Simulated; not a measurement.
# Cooling As2Se3 (160 atoms) from the melt by DFT dynamics

Aim: cool As2Se3 (160 atoms) from the melt with forces from DFT, and see what structure freezes in.

Main program and level: unnamed code; Kohn-Sham DFT, PBE+D3(BJ), PAW (set soft_2, large core), plane waves.

Measured values to set the calculation against. Bulk As2Se3 glass quenched from the melt was measured by anomalous x-ray scattering near the As and Se K edges and modelled by reverse Monte Carlo to find the As-Se bond length (“Does the 8-N bonding rule break down in As2Se3 glass?”, 2013, arxiv:1305.2559): nearest As–Se distance 2.37 Å; number of As about As 0.73; number of Se about As 2.53; number of As about Se 1.69.

### Step 1. Starting point

The cell holds 160 atoms: 64 As and 96 Se. Cell: a = 16.465 Å, b = 16.465 Å, c = 16.465 Å, α = 90.0°, β = 90.0°, γ = 90.0°. 160 atoms (64 As, 96 Se) packed at random in a cube at 4.6 g/cm³ and pushed apart as soft spheres; a start for melting by ab initio MD, not an equilibrated structure.

Before any run, some limits are plain. Sampling is at Γ alone, for a cell whose shortest periodic width is 16 Å.

### Step 2. Single point at the start

A single point comes first, to see the forces before anything moves.

The input, input.yaml:

```yaml
crystal:
  lattice:
    - [16.4652, 0.0, 0.0]
    - [0.0, 16.4652, 0.0]
    - [0.0, 0.0, 16.4652]
  atoms:
    - { symbol: As, position: [0.1186, 0.11783, 0.12051] }
    - { symbol: As, position: [0.27397, 0.01626, 0.08532] }
    - { symbol: As, position: [0.08912, 0.5994, 0.46491] }
    - { symbol: As, position: [0.19663, 0.04413, 0.24693] }
    [... 150 atom lines left out ...]
    - { symbol: Se, position: [0.53303, 0.93222, 0.52359] }
    - { symbol: Se, position: [0.93567, 0.70252, 0.57168] }
    - { symbol: Se, position: [0.32988, 0.57218, 0.4885] }
    - { symbol: Se, position: [0.06662, 0.95508, 0.80571] }
    - { symbol: Se, position: [0.13431, 0.2168, 0.78931] }
    - { symbol: Se, position: [0.90985, 0.80581, 0.42395] }
kpoints:
  mp_grid: { grid: [1, 1, 1] }
hamiltonian:
  xc: pbe
  pseudopotentials: { kind: paw, core: large }
  dispersion: d3bj
scf:
  occupations: { method: fermi_dirac, width: 0.138 }
output:
  forces: true
```

Started as:

```
> dft run input.yaml --threads 32 --pin off --max-ram 92160MiB --backend cuda --events-out ev --progress --plain --runs-dir out --max-vram 78GiB
```

Run time: 2.2 s. Hardware: 1 × NVIDIA GB200 with 32 threads of Arm Neoverse V2, shared host; peak memory 1.6 GiB.

That memory is the host's; the program planned up to 11.7 GiB on the GPU. Forces of this run were stored rounded, and per-atom blocks of the log weren't kept.

The program notes that potentials were chosen by core size.

Numbers from this run:

* free energy: -558266.7912 eV
* free energy per atom: -3489.1674 eV/atom
* SCF cycles: 10
* r.m.s. force component: 0.5837 eV/Å
* longest force: 2.606 eV/Å
* Fermi energy: 5.498 eV

The r.m.s. force component of 0.58 eV/Å sets the starting point.

Length of the force by element:

```
element  coordination  atoms  mean length of the force (eV/Å)  spread  least  most
     As           all     64                            0.852   0.351  0.197  1.66
     Se           all     96                            0.959   0.467  0.135  2.61
```

### Step 3. Melting at 1600 K

The random start is held at a high temperature, to make it forget its packing.

input.yaml, as its differences from that of step 2:

```diff
@@ -17 +17,8 @@
   forces: true
+md:
+  timestep: 3
+  n_steps: 240
+  ensemble: nvt_langevin
+  temperature: 1600
+  initial_velocities: maxwell_boltzmann
+  seed: 8467
```

Run time: 5.5 min. Hardware: 1 × NVIDIA GB200 with 32 threads; peak memory 1.9 GiB; 16 min of CPU time.

That memory is the host's.

The program notes that it switched symmetry off.

The trajectory, sampled:

```
time (fs)  T (K)  potential (meV/atom)
      0.0   1590                   0.0
     45.0   1985                 -65.7
     99.0   1896                -137.7
    144.0   1701                -156.1
    189.0   1632                -172.2
    243.0   1636                -172.8
    288.0   1547                -181.6
    333.0   1822                -192.5
    387.0   1673                -176.3
    432.0   1711                -177.4
    477.0   1707                -173.2
    531.0   1459                -186.8
    576.0   1641                -196.8
    621.0   1693                -198.1
    675.0   1537                -212.8
    720.0   1536                -221.0
```

Mean square displacement from the first frame to the last: As 2.6 Å², Se 2.7 Å².

Mean square displacement against time lag:

```
time lag (fs)  As (Å²)  Se (Å²)
            3   4.8e-4   4.8e-4
           15   0.0115   0.0114
           30   0.0426   0.0428
           45   0.0877   0.0892
           60    0.141    0.146
           75    0.198    0.208
           90    0.257    0.274
          105    0.314    0.342
          120    0.370    0.410
          135    0.424    0.478
          150    0.476    0.546
          165    0.528    0.613
          180    0.579    0.680
          195    0.630    0.745
          210    0.682    0.809
          225    0.736    0.872
          240    0.791    0.934
          255    0.847    0.996
          270    0.902     1.06
          285    0.959     1.12
          300     1.02     1.18
          315     1.07     1.24
          330     1.13     1.30
          345     1.19     1.36
          360     1.24     1.42
```

Over the second half of 720 fs the temperature averages 1623 K with swings of 81 K r.m.s. From first frame to last Se has the largest mean square displacement, 2.7 Å² at the end; the farthest move is 3.66 Å. By the end of the lags followed (0.36 ps), the least mobile element has a mean square displacement of 1.2 Å², too little over such short lags to show that the memory of the start is lost. The run spans 0.72 ps, too short for its means to be equilibrium values.

### Step 4. Liquid at 1200 K

The hot cell is sampled with a Nosé–Hoover thermostat, which disturbs diffusion little, and with stress on.

The input, input.yaml:

```yaml
crystal:
  lattice:
    - [16.4652, 0.0, 0.0]
    - [0.0, 16.4652, 0.0]
    - [0.0, 0.0, 16.4652]
  atoms:
    - { symbol: As, position: [0.10081, 0.18, 0.09777] }
    - { symbol: As, position: [0.32602, 0.09338, 0.07894] }
    - { symbol: As, position: [0.07164, 0.59144, 0.47408] }
    - { symbol: As, position: [0.20558, 0.09576, 0.19051] }
    [... 150 atom lines left out ...]
    - { symbol: Se, position: [0.57185, 0.94314, 0.48542] }
    - { symbol: Se, position: [0.93132, 0.70755, 0.69401] }
    - { symbol: Se, position: [0.33617, 0.63262, 0.54528] }
    - { symbol: Se, position: [0.11131, 0.02552, 0.82061] }
    - { symbol: Se, position: [0.01691, 0.14193, 0.91412] }
    - { symbol: Se, position: [0.92389, 0.75187, 0.50204] }
kpoints:
  mp_grid: { grid: [1, 1, 1] }
hamiltonian:
  xc: pbe
  pseudopotentials: { kind: paw, core: large }
  dispersion: d3bj
scf:
  occupations: { method: fermi_dirac, width: 0.103 }
output:
  forces: true
  stress: true
md:
  timestep: 3
  n_steps: 210
  ensemble: nvt_nose_hoover
  temperature: 1200
  initial_velocities: maxwell_boltzmann
  seed: 5033
```

Elapsed: 6 min, on 1 × NVIDIA GB200 with 32 threads; peak memory 1.8 GiB; 17 min of CPU time.

That memory is the host's.

The program notes that the SCF threshold is loose for the stress.

The trajectory, sampled:

```
time (fs)  T (K)  potential (meV/atom)  conserved (meV/atom)
      0.0   1200                   0.0                  0.00
     45.0   1361                 -22.6                 -0.05
     90.0   1239                 -16.4                 -0.03
    126.0   1153                 -14.2                 -0.03
    162.0   1150                 -19.2                 -0.03
    207.0   1221                 -30.7                 -0.04
    252.0   1318                 -45.9                 -0.07
    297.0   1137                 -27.7                 -0.04
    333.0   1109                 -25.2                 -0.03
    378.0   1174                 -31.7                 -0.03
    423.0   1217                 -34.7                 -0.04
    468.0   1360                 -51.9                 -0.05
    504.0   1352                 -56.7                 -0.06
    540.0   1133                 -40.6                 -0.04
    585.0   1075                 -41.7                 -0.06
    630.0   1042                 -37.2                 -0.04
```

Mean square displacement from the first frame to the last: As 3.0 Å², Se 2.9 Å².

The mean square displacement by time lag:

```
time lag (fs)  As (Å²)  Se (Å²)
            3   3.8e-4   3.3e-4
           15  0.00939  0.00819
           27   0.0297   0.0261
           42   0.0685   0.0611
           54    0.108   0.0975
           66    0.152    0.140
           81    0.211    0.199
           93    0.261    0.250
          105    0.311    0.304
          120    0.376    0.373
          132    0.429    0.431
          144    0.483    0.490
          159    0.552    0.566
          171    0.610    0.627
          183    0.669    0.690
          198    0.744    0.768
          210    0.806    0.832
          222    0.869    0.896
          237    0.948    0.975
          249     1.01     1.04
          261     1.07     1.10
          276     1.15     1.18
          288     1.22     1.24
          300     1.28     1.30
          315     1.35     1.38
```

Over the second half of 630 fs the temperature averages 1188 K with swings of 109 K r.m.s. The conserved energy stays within 0.08 meV/atom. From first frame to last As has the largest mean square displacement, 3.0 Å² at the end; the farthest move is 3.52 Å. By the end of the lags followed (0.32 ps), the least mobile element has a mean square displacement of 1.4 Å², too little over such short lags to show that the memory of the start is lost. The run spans 0.63 ps, too short for its means to be equilibrium values.

### Step 5. Structure statistics late in the run

The g(r) is a mean over the second half.

Density 4.60 g/cm³, 27.90 Å³ an atom.

Mean of 15 frames. Pair distribution functions g(r), in bins of 0.1 Å:

```
r (Å)  total  Se-Se  Se-As  As-As
 2.05   0.00   0.00   0.00   0.00
 2.15   0.10   0.09   0.13   0.02
 2.25   0.70   0.65   0.89   0.27
 2.35   1.43   1.17   1.84   0.77
 2.45   1.87   1.03   2.52   1.77
 2.55   1.80   0.84   2.23   2.70
 2.65   1.14   0.54   1.35   1.89
 2.75   1.03   0.57   1.28   1.31
 2.85   0.97   0.63   1.16   1.16
 2.95   0.90   0.73   1.01   0.94
 3.05   0.85   0.69   0.98   0.84
 3.15   0.94   0.94   1.06   0.61
 3.25   0.97   1.03   1.00   0.70
 3.35   1.02   1.05   1.11   0.70
 3.45   1.05   1.01   1.15   0.82
 3.55   1.09   1.18   1.06   0.94
 3.65   1.12   1.17   1.10   1.09
 3.75   1.14   1.32   1.04   1.06
 3.85   1.07   1.25   0.97   0.98
 3.95   1.14   1.34   1.01   1.06
 4.05   1.17   1.25   1.13   1.13
 4.15   1.03   1.11   0.98   1.01
 4.25   1.02   1.20   0.85   1.12
 4.35   1.03   1.16   0.87   1.20
 4.45   0.97   1.11   0.83   1.07
 4.55   0.87   0.96   0.75   1.05
 4.65   0.90   0.99   0.86   0.84
 4.75   0.94   0.94   0.93   0.96
 4.85   0.94   0.93   0.91   1.05
 4.95   0.86   0.90   0.77   1.06
 5.05   0.96   0.97   0.88   1.18
 5.15   1.01   1.05   1.01   0.94
 5.25   1.03   1.05   1.02   1.06
 5.35   1.02   1.04   0.99   1.09
 5.45   1.04   1.03   1.05   1.07
 5.55   1.01   1.07   1.00   0.92
 5.65   1.08   1.09   1.09   1.00
 5.75   1.07   1.04   1.14   0.90
 5.85   0.99   0.98   1.03   0.91
 5.95   1.01   1.02   0.99   1.03
 6.05   1.00   1.02   1.01   0.96
 6.15   0.95   0.89   1.02   0.90
 6.25   0.95   0.89   1.03   0.86
 6.35   0.92   0.85   1.00   0.84
```

### Step 6. Quench from 1200 to 300 K

The set temperature is lowered linearly, to freeze the liquid.

The input, input.yaml:

```yaml
crystal:
  lattice:
    - [16.4652, 0.0, 0.0]
    - [0.0, 16.4652, 0.0]
    - [0.0, 0.0, 16.4652]
  atoms:
    - { symbol: As, position: [0.02501, 0.34071, 0.20418] }
    - { symbol: As, position: [0.28051, 0.09823, 0.16563] }
    - { symbol: As, position: [0.1167, 0.56095, 0.52292] }
    - { symbol: As, position: [0.10139, 0.07045, 0.14033] }
    [... 150 atom lines left out ...]
    - { symbol: Se, position: [0.51573, 0.92273, 0.47337] }
    - { symbol: Se, position: [0.93708, 0.75265, 0.69581] }
    - { symbol: Se, position: [0.33201, 0.6124, 0.52973] }
    - { symbol: Se, position: [0.10286, 0.97571, 0.88348] }
    - { symbol: Se, position: [0.9587, 0.14119, 0.85029] }
    - { symbol: Se, position: [0.88616, 0.83953, 0.4587] }
kpoints:
  mp_grid: { grid: [1, 1, 1] }
hamiltonian:
  xc: pbe
  pseudopotentials: { kind: paw, core: large }
  dispersion: d3bj
scf:
  occupations: { method: fermi_dirac, width: 0.103 }
output:
  forces: true
md:
  timestep: 3
  n_steps: 620
  ensemble: nvt_langevin
  temperature: 1200
  initial_velocities: maxwell_boltzmann
  seed: 1791
  temperature_schedule: [{ n_steps: 620, end_temperature: 300.0 }]
```

Wall time 19 min (1 × NVIDIA GB200 with 32 threads); peak memory 1.8 GiB; 45 min of CPU time.

That memory is the host's.

Rows from the run:

```
time (fs)  T (K)  potential (meV/atom)
      0.0   1192                   0.0
    126.0   1156                  14.5
    252.0   1189                 -12.6
    378.0   1060                 -11.7
    504.0   1033                 -30.6
    630.0    952                 -34.5
    756.0    782                 -25.0
    882.0    910                 -42.3
    987.0    873                 -68.5
   1113.0    746                 -86.8
   1239.0    643                 -96.4
   1365.0    686                -105.0
   1491.0    557                -126.4
   1617.0    523                -149.4
   1743.0    405                -165.6
   1860.0    298                -170.9
```

Mean square displacement at the end: As 1.8 Å², Se 2.0 Å².

Potential energy along the quench, in blocks of steps:

```
from (ps)  to (ps)  mean T (K)  potential energy (meV/atom, from the first step)
     0.00     0.13        1169                                               7.3
     0.15     0.27        1172                                               2.5
     0.29     0.42        1090                                             -16.6
     0.44     0.55        1054                                             -30.7
     0.57     0.69         934                                             -34.4
     0.71     0.84         901                                             -34.6
     0.86     0.97         857                                             -52.4
     0.99     1.11         806                                             -76.3
     1.13     1.26         642                                             -90.8
     1.28     1.39         653                                             -99.8
     1.40     1.49         607                                            -116.9
     1.51     1.62         547                                            -139.9
     1.64     1.74         441                                            -158.3
     1.76     1.86         345                                            -170.6
```

The set temperature runs from 1200 K to 300 K at 484 K/ps. The potential energy falls by 178 meV/atom from the first block (1169 K) to the last (345 K); harmonic vibrations alone would give 106 meV/atom, and the rest comes from structural change and anharmonicity.

(Continued in part 2 of 2.)

[Logs are printed without paths, hosts, clocks, repeated set-up lines and the standing remarks that a program may print on its own settings, such as how far it seeks lower states.]

[Hosts, paths, dates, database ids (printed as entryN), source tags and the programs' standing remarks are cut or masked in the printed files.]
